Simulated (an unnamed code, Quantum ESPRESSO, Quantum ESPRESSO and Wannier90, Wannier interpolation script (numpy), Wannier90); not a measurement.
# InSb: spin Hall conductivity from Wannier functions

Wanted: a Wannier model of InSb with spin–orbit coupling and its spin Hall conductivity.

Program: Quantum ESPRESSO and Wannier90. Level of theory: PBE, plane waves, spinors with spin–orbit coupling; Wannier interpolation. Results are calculated unless marked as measured.

Report form: the programs' logs are mostly left out.

## 1. The starting structure

It takes space group I-4m2 (No. 119, tetragonal). The conventional cell has a = 5.889 Å, b = 5.889 Å, c = 3.273 Å, α = 90.00°, β = 90.00°, γ = 90.00°. In has 4 Sb at 3.06 Å and 2 In at 3.27 Å nearest. Sb has 4 In at 3.06 Å and 2 Sb at 3.27 Å nearest. Farther neighbours are not listed.

Coordinates:

```cif
data_structure
_symmetry_space_group_name_H-M 'P 1'
_symmetry_Int_Tables_number 1
_cell_length_a 4.4745
_cell_length_b 4.4745
_cell_length_c 4.4745
_cell_angle_alpha 97.686
_cell_angle_beta 97.686
_cell_angle_gamma 137.097
_cell_volume 56.76
loop_
_atom_site_label
_atom_site_type_symbol
_atom_site_fract_x
_atom_site_fract_y
_atom_site_fract_z
_atom_site_occupancy
In1 In 0.25000 0.75000 0.50000 1
Sb2 Sb 0.00000 0.00000 0.00000 1
```

The cell is taken from the Materials Project. The cell comes from a database of computed structures and need not be a phase that has been made.

## 2. SCF on spinors

A spin Hall current needs spin–orbit coupling here, so the states are spinors from the start. The run fixes the density and the energy scale for the windows of the Wannier step.

scf.in

```
&control
  calculation = 'scf', prefix = 'w', outdir = './tmp', pseudo_dir = './pseudo'
/
&system
  ibrav = 0, nat = 2, ntyp = 2
  ecutwfc = 68
  occupations = 'smearing', smearing = 'fd', degauss = 0.003675
  nbnd = 39
  noncolin = .true., lspinorb = .true.
/
&electrons
  conv_thr = 1e-09, mixing_beta = 0.4, mixing_mode = 'plain', electron_maxstep = 100
/
CELL_PARAMETERS angstrom
 -2.94474000 2.94474000 1.63637700
 2.94474000 -2.94474000 1.63637700
 2.94474000 2.94474000 -1.63637700
ATOMIC_SPECIES
 In 1.0 In.upf
 Sb 1.0 Sb.upf
ATOMIC_POSITIONS crystal
 In 0.25000000 0.75000000 0.50000000
 Sb 0.00000000 0.00000000 0.00000000
K_POINTS automatic
 7 7 7 0 0 0
```

Run with:

```sh
$ OMP_NUM_THREADS=1 mpirun -n 2 pw.x -nk 2 -in scf.in > scf.out
```

It took 1.7 min on 2 MPI ranks of Arm Neoverse V2, shared host.

Read from the output:

```
Fermi energy : 10.12 eV
```

The run, held to time reversal, converged; its Fermi energy lies at 10.12 eV on this program's zero.

## 3. Reference path

A path that lies mostly off the mesh serves as the test of the interpolation.

bands.in

```
&control
  calculation = 'bands', prefix = 'w', outdir = './tmp', pseudo_dir = './pseudo', verbosity = 'low'
/
&system
  ibrav = 0, nat = 2, ntyp = 2
  ecutwfc = 68
  occupations = 'smearing', smearing = 'fd', degauss = 0.003675
  nbnd = 39
  noncolin = .true., lspinorb = .true.
/
&electrons
  conv_thr = 1e-09, mixing_beta = 0.4, mixing_mode = 'plain', electron_maxstep = 100, diago_full_acc = .true.
/
CELL_PARAMETERS angstrom
 -2.94474000 2.94474000 1.63637700
 2.94474000 -2.94474000 1.63637700
 2.94474000 2.94474000 -1.63637700
ATOMIC_SPECIES
 In 1.0 In.upf
 Sb 1.0 Sb.upf
ATOMIC_POSITIONS crystal
 In 0.25000000 0.75000000 0.50000000
 Sb 0.00000000 0.00000000 0.00000000
K_POINTS crystal_b
6
 0.00000000 0.00000000 0.00000000 10
 -0.50000000 0.50000000 -0.00000000 10
 -0.50000000 0.50000000 0.50000000 10
 0.00000000 0.00000000 0.00000000 10
 -0.32719921 -0.32719921 0.32719921 10
 -0.67280079 0.32719921 0.67280079 10
```

Run with:

```sh
$ OMP_NUM_THREADS=1 mpirun -n 2 pw.x -nk 2 -in bands.in > bands.out
```

It took 2.5 min on 2 MPI ranks; 4.9 min of CPU time.

## 4. Non-self-consistent run

This interface needs every point of a uniform mesh, without symmetry, and many empty states for the outer window.

nscf.in

```
&control
  calculation = 'nscf', prefix = 'w', outdir = './tmp', pseudo_dir = './pseudo', verbosity = 'low'
/
&system
  ibrav = 0, nat = 2, ntyp = 2
  ecutwfc = 68
  occupations = 'smearing', smearing = 'fd', degauss = 0.003675
  nbnd = 46
  noncolin = .true., lspinorb = .true.
  nosym = .true., noinv = .true.
/
&electrons
  conv_thr = 1e-09, mixing_beta = 0.4, mixing_mode = 'plain', electron_maxstep = 100, diago_full_acc = .true.
/
CELL_PARAMETERS angstrom
 -2.94474000 2.94474000 1.63637700
 2.94474000 -2.94474000 1.63637700
 2.94474000 2.94474000 -1.63637700
ATOMIC_SPECIES
 In 1.0 In.upf
 Sb 1.0 Sb.upf
ATOMIC_POSITIONS crystal
 In 0.25000000 0.75000000 0.50000000
 Sb 0.00000000 0.00000000 0.00000000
K_POINTS crystal
125
 0.0000000000 0.0000000000 0.0000000000 0.00800000
 0.0000000000 0.0000000000 0.2000000000 0.00800000
 0.0000000000 0.0000000000 0.4000000000 0.00800000
 ... (the rest of the uniform mesh)
```

Run with:

```sh
$ OMP_NUM_THREADS=1 mpirun -n 2 pw.x -nk 2 -in nscf.in > nscf.out
```

The job ended after 7.8 min (2 MPI ranks).

## 5. Overlaps, projections and spin matrices

Overlaps between neighbouring points give spreads and the position operator; the spin matrices serve the spin current.

pw2wan.in

```
&inputpp
  outdir = './tmp', prefix = 'w', seedname = 'w'
  write_mmn = .true., write_amn = .true., write_spn = .true., spn_formatted = .true.
/
```

Run with:

```sh
$ OMP_NUM_THREADS=1 mpirun -n 2 pw2wannier90.x -in pw2wan.in > pw2wannier90.out
```

It took 55 s on 2 MPI ranks.

## 6. Wannier90

The subspace is chosen for smoothness across the zone with the frozen states kept; with no localisation steps the functions are the projections of the trial orbitals on that subspace.

w.win

```
num_wann = 16
num_bands = 26
exclude_bands = 1-20
dis_win_max = 21.05
dis_froz_max = 13.12
dis_num_iter = 100
dis_conv_tol = 1e-7
dis_mix_ratio = 0.8
num_iter = 0
conv_tol = 1e-6
conv_window = 4
num_print_cycles = 50
guiding_centres = true
spinors = true
spn_formatted = true
write_u_matrices = true
begin projections
f=0.250000,0.750000,0.500000:s;p
f=0.000000,0.000000,0.000000:s;p
end projections
begin unit_cell_cart
ang
 -2.94474000 2.94474000 1.63637700
 2.94474000 -2.94474000 1.63637700
 2.94474000 2.94474000 -1.63637700
end unit_cell_cart
begin atoms_frac
In 0.25000000 0.75000000 0.50000000
Sb 0.00000000 0.00000000 0.00000000
end atoms_frac
mp_grid = 5 5 5
begin kpoints
 0.0000000000 0.0000000000 0.0000000000
 0.0000000000 0.0000000000 0.2000000000
 0.0000000000 0.0000000000 0.4000000000
 ... (the rest of the uniform mesh)
end kpoints
```

Run with:

```sh
$ OMP_NUM_THREADS=1 mpirun -n 2 wannier90.x w > wannier90.out
```

Numbers from this step:

| Quantity | Value |
| --- | --- |
| gauge-invariant spread | 30.81 Å² |
| diagonal spread | 0.1716 Å² |
| off-diagonal spread | 14.56 Å² |
| total spread | 45.54 Å² |

## 7. Check of the interpolation

Before any sum the model is held against the path.

w.win

```
(the same file with)
geninterp = true
```

Run with:

```sh
$ OMP_NUM_THREADS=1 postw90.x w > geninterp.out
```

Wannier model against the run's bands. Electronic bands along the path, in eV, zero at the Fermi level; # counts the bands kept:

```csv
point,#3,#4,#5,#6,#7,#8,#9,#10
Γ,-2.11,-2.11,-1.68,-1.68,4.34,4.34,6.28,6.28
halfway,-1.35,-1.34,0.02,0.03,3.42,3.74,4.07,4.40
X,-0.27,-0.27,1.75,1.75,1.97,1.97,2.07,2.07
halfway,-3.01,-3.00,-1.97,-1.94,3.53,3.62,5.38,5.48
M,-4.49,-4.49,-4.35,-4.35,3.34,3.34,5.23,5.23
halfway,-3.41,-3.40,0.32,0.36,3.24,3.48,3.86,4.08
Γ,-2.11,-2.11,-1.68,-1.68,4.34,4.34,6.28,6.28
halfway,-1.31,-1.31,-0.73,-0.73,-0.64,-0.64,1.77,1.77
Z,-2.94,-2.94,-2.75,-2.75,-2.62,-2.62,3.69,3.69
halfway,-2.13,-2.13,-1.20,-1.20,-0.91,-0.91,2.39,2.39
Z0,-2.94,-2.94,-2.75,-2.75,-2.62,-2.62,3.69,3.69
```

The same for DFT:

```csv
point,#3,#4,#5,#6,#7,#8,#9,#10
Γ,-2.11,-2.11,-1.68,-1.68,3.43,3.43,4.33,4.33
X,-0.31,-0.31,1.73,1.73,1.95,1.95,2.05,2.05
M,-4.53,-4.53,-4.41,-4.41,3.37,3.37,5.49,5.49
Γ,-2.11,-2.11,-1.68,-1.68,3.43,3.43,4.33,4.33
Z,-2.95,-2.95,-2.76,-2.76,-2.61,-2.61,3.43,3.43
Z0,-2.95,-2.95,-2.76,-2.76,-2.61,-2.61,3.43,3.43
```

Read from the output:

| Property | Result |
| --- | --- |
| miss along the path near the Fermi energy, r.m.s. | 0.0388 eV |
| miss along the path near the Fermi energy, largest | 0.1017 eV |

## 8. Interpolation on dense meshes

Now the model is summed over the zone. Several meshes show the convergence; the finer ones use the symmetry of the state to skip equivalent points.

A script takes Wannier90's subspace and gauge as they are, with no iterations of its own, and reads the exact spin matrices. Pairs of states closer than 0.02 eV are damped in the spin and orbital sums (the key broadening serves the optics alone). Meshes are rounded to multiples of the Wannier mesh, and the results are averaged over the point group, which imposes its zeros and equalities. 

berry.in

```
seed = w
model = wannier90
reduce_mesh = true
fermi_energy = 10.11883
temperature = 300
threads = 2
electrons = 8
meshes = 30 30 30  65 65 65  95 95 95
outer_window = -1.24 21.05
frozen_window = -1.24 13.12
broadening = 0.1
plane = -0.0 -0.5 -0.5  0 1 0  0 0 1
plane_points = 61
node_window = 0.2
node_mesh = 14
```

Run with:

```sh
$ python berry.py berry.in
```

Elapsed: 41 s, on 2 threads; peak memory 0.17 GiB; 78 s of CPU time.

Counting electrons on the dense mesh moves the Fermi energy by +57 meV from the typed one; the mesh and smearing of the self-consistent run and the miss of the model all enter. All sums of the script use the moved value.

The model follows the run's bands within 1.5 eV of the Fermi energy to 39 meV r.m.s. and 102 meV at worst, inside the 50 and 400 meV that were set as limits.

On the meshes from coarse to fine the spin Hall component z:xy at 300 K reads 621, 648 and 652 (hbar/e) S/cm. The last step changes it by under 1 %, so at the Fermi energy the sum has settled for this model.

T = 300 K, mesh [95, 95, 95]. The spin Hall conductivity by shift of the Fermi energy, zero at the neutral filling; values in (hbar/e) S/cm:

```csv
shift of the Fermi energy (eV),z:xy,x:yz,y:zx
-1.50,826,-74.1,155
-1.40,844,14.1,217
-1.35,877,53.4,282
-1.25,949,110,367
-1.20,955,128,401
-1.10,927,120,396
-1.00,879,107,383
-0.95,855,109,374
-0.85,794,109,386
-0.75,730,112,360
-0.70,705,118,359
-0.60,744,135,383
-0.55,746,140,385
-0.45,736,168,426
-0.35,709,196,485
-0.30,692,201,501
-0.20,678,195,527
-0.10,669,179,534
-0.05,662,175,525
0.00,652,169,532
0.05,651,164,526
0.10,648,164,515
0.20,625,166,544
0.30,595,202,557
0.35,552,229,609
0.45,437,252,616
0.55,291,258,653
0.60,226,245,653
0.70,139,236,585
0.75,113,227,587
0.85,67.8,231,526
0.95,81.1,247,518
1.00,88.9,256,517
1.10,114,276,529
1.20,158,295,540
1.25,211,313,548
1.35,349,255,451
1.40,408,200,370
1.50,464,124,237
```

Sign(Ω) log10(1 + |Ω|/Å²), Ω along z of the filled states over k along [0.0, 1.0, 0.0] and k along [0.0, 0.0, 1.0].

Values, 12 rows by 16 columns, each cell a mean:
```
 0.00  0.01  0.57  0.52  0.63 -0.15 -0.46 -0.31  0.48  0.72  0.36 -0.91 -0.57 -0.50  0.01  0.10
 0.11  0.00  0.24  0.40  0.34 -0.08 -0.23 -0.16  0.34  0.55  0.32 -1.09 -0.49  0.28  0.21  0.22
 0.01 -0.28 -0.61  0.03  0.21 -0.12 -0.21 -0.17  0.19  0.28  0.12 -0.82 -0.50  0.47  0.59  0.30
 0.10 -0.33 -0.93 -0.94 -0.40 -0.03 -0.05 -0.01  0.08  0.22  0.11 -0.49 -0.53 -0.28  0.21  0.25
 0.04 -0.38 -0.98 -1.48 -0.70  0.01 -0.01 -0.01  0.01  0.08  0.11 -0.24 -0.44 -0.57  0.00  0.23
 0.03  0.00 -0.51 -0.60 -0.53  0.02  0.00  0.00  0.00  0.02  0.04 -0.19 -0.27 -0.35  0.03  0.06
-0.06 -0.03  0.35  0.27  0.19 -0.04 -0.02  0.00  0.00  0.00 -0.02  0.53  0.60  0.51  0.00 -0.03
-0.23  0.00  0.57  0.44  0.24 -0.11 -0.08 -0.01  0.01  0.01 -0.01  0.70  1.48  0.98  0.38 -0.04
-0.25 -0.21  0.28  0.53  0.49 -0.11 -0.22 -0.08  0.01  0.05  0.03  0.40  0.94  0.93  0.33 -0.10
-0.30 -0.59 -0.47  0.50  0.82 -0.12 -0.28 -0.19  0.17  0.21  0.12 -0.21 -0.03  0.61  0.28 -0.01
-0.22 -0.21 -0.28  0.49  1.09 -0.32 -0.55 -0.34  0.16  0.23  0.08 -0.34 -0.40 -0.24  0.00 -0.11
-0.10 -0.01  0.50  0.57  0.91 -0.36 -0.72 -0.48  0.31  0.46  0.15 -0.63 -0.52 -0.57 -0.01  0.00
```
Columns: k along [0.0, 1.0, 0.0] from -0.5 to 0.5; rows upwards: k along [0.0, 0.0, 1.0] from -0.5 to 0.5.

Touching points found near the Fermi energy:

```csv
k1,k2,k3,lower band of the model,E - EF (eV),Chern number (0: line or unresolved)
0.3561,0.0248,-0.3561,9,-0.126,0
0.0169,0.3428,-0.0169,9,0.151,0
0.3443,0.017,-0.017,9,0.129,0
```

Lorentzian half width 0.1 eV; sound only where both levels lie in the frozen window. Table of interband conductivity by photon energy:

```csv
photon energy (eV),Re xx = Re yy (S/cm),Re zz (S/cm)
0.0000,624,737
0.2500,781,1104
0.5000,1392,2188
0.7500,2478,4239
1.0000,3524,5334
1.2500,6008,7691
1.5000,9112,7808
1.7500,9546,7009
2.0000,7675,6020
2.2500,6078,5334
2.5000,4745,4852
2.7500,3915,4392
3.0000,3330,4002
3.2500,3138,3842
3.5000,3064,3641
3.7500,2888,3469
4.0000,2354,3127
4.2500,2084,3046
4.5000,2124,3279
4.7500,2264,3516
5.0000,2291,3192
5.2500,2245,2799
5.5000,2116,2478
5.7500,2038,2156
6.0000,1954,1897
```

## 9. Spin Hall conductivity by postw90

postw90 gives one component by its own formula, as a check of size and sign.

w.win

```
(the same file with)
berry = true
berry_task = shc
shc_method = qiao
berry_kmesh = 25 25 25
shc_alpha = 1
shc_beta = 2
shc_gamma = 3
kubo_adpt_smr = false
kubo_smr_fixed_en_width = 0.05
fermi_energy_min = 9.1188
fermi_energy_max = 11.1188
fermi_energy_step = 0.1
```

Run with:

```sh
$ OMP_NUM_THREADS=1 mpirun -n 2 postw90.x w > shc.out
```

T = 0 K, mesh [25, 25, 25]. The spin Hall conductivity, z:xy by shift of the Fermi energy, zero at the Fermi energy typed for the model:

```csv
shift of the Fermi energy (eV),"spin Hall conductivity, z:xy ((hbar/e) S/cm)"
-1.000,784
-0.900,511
-0.800,853
-0.700,645
-0.600,627
-0.500,482
-0.400,574
-0.300,590
-0.200,788
-0.100,736
0.000,589
0.100,516
0.200,470
0.300,599
0.400,273
0.500,301
0.600,227
0.700,248
0.800,34
0.900,263
1.000,-133
```

The scan is centred on the Fermi energy typed for the model. At zero temperature and on this coarse mesh it is a rough check: at zero shift it gives 589, and the dense sum at 300 K gave 652 for this component, at a Fermi energy moved by +57 meV. The two also damp close pairs of states differently (0.05 and 0.02 eV), which matters where spin–orbit splittings are that small.

## 10. Size in conductance quanta

The volume an atom is 28.38 Å³, and its cube root, d = 3.05 Å, serves as a length scale. One conductance quantum over that length gives (e²/h)/d = 3.874×10⁻⁵ S / 3.05×10⁻⁸ cm = 1270 S/cm. The computed 652 (ħ/e) × S/cm is 0.51 of that. For a sample with a resistivity of 50 μΩ cm (σ = 2×10⁴ S/cm, a value assumed for the example) the spin Hall angle, θ = (2e/ħ) σ_s/σ, would be 2 × 652/20000 = 6.5 %; authors who leave out the factor 2 quote half of that.

## 11. What came out

```yaml
spin_hall_conductivity_z_xy_spin_current_field_at_300_k: 652 (hbar/e) S/cm
orbital_hall_conductivity_z_xy_at_300_k_atom_centred_l_of_all_projected_shells: -1354 (hbar/e) S/cm
wannier_functions: 16, miss along the path 39 meV r.m.s. near the Fermi energy
```

In words: The spin Hall conductivity z:xy is 652 (hbar/e) S/cm, a sizeable value. The curvature on the map reaches about 154 Å². Only the intrinsic part is computed; wherever there are carriers, scattering adds side-jump and skew parts of either sign. The cell comes from a database of computed structures and need not be a phase that has been made.

[Logs and program files are shortened in this print: banners, set-up blocks, solver, clock and traceback lines can be left out without a mark of their own.]

[Logs are printed without paths, hosts, clocks, repeated set-up lines and the standing remarks that a program may print on its own settings, such as how far it seeks lower states.]

[Hosts, paths, dates, database ids (printed as entryN), source tags and the programs' standing remarks are cut or masked in the printed files.]

[Where a cell is said to come from a database of computed structures, the database is the Materials Project.]

[Lattice constants of own cells that a recipe calls measured were typed without a cited source.]

[This study's Quantum ESPRESSO runs used version 7.5.]
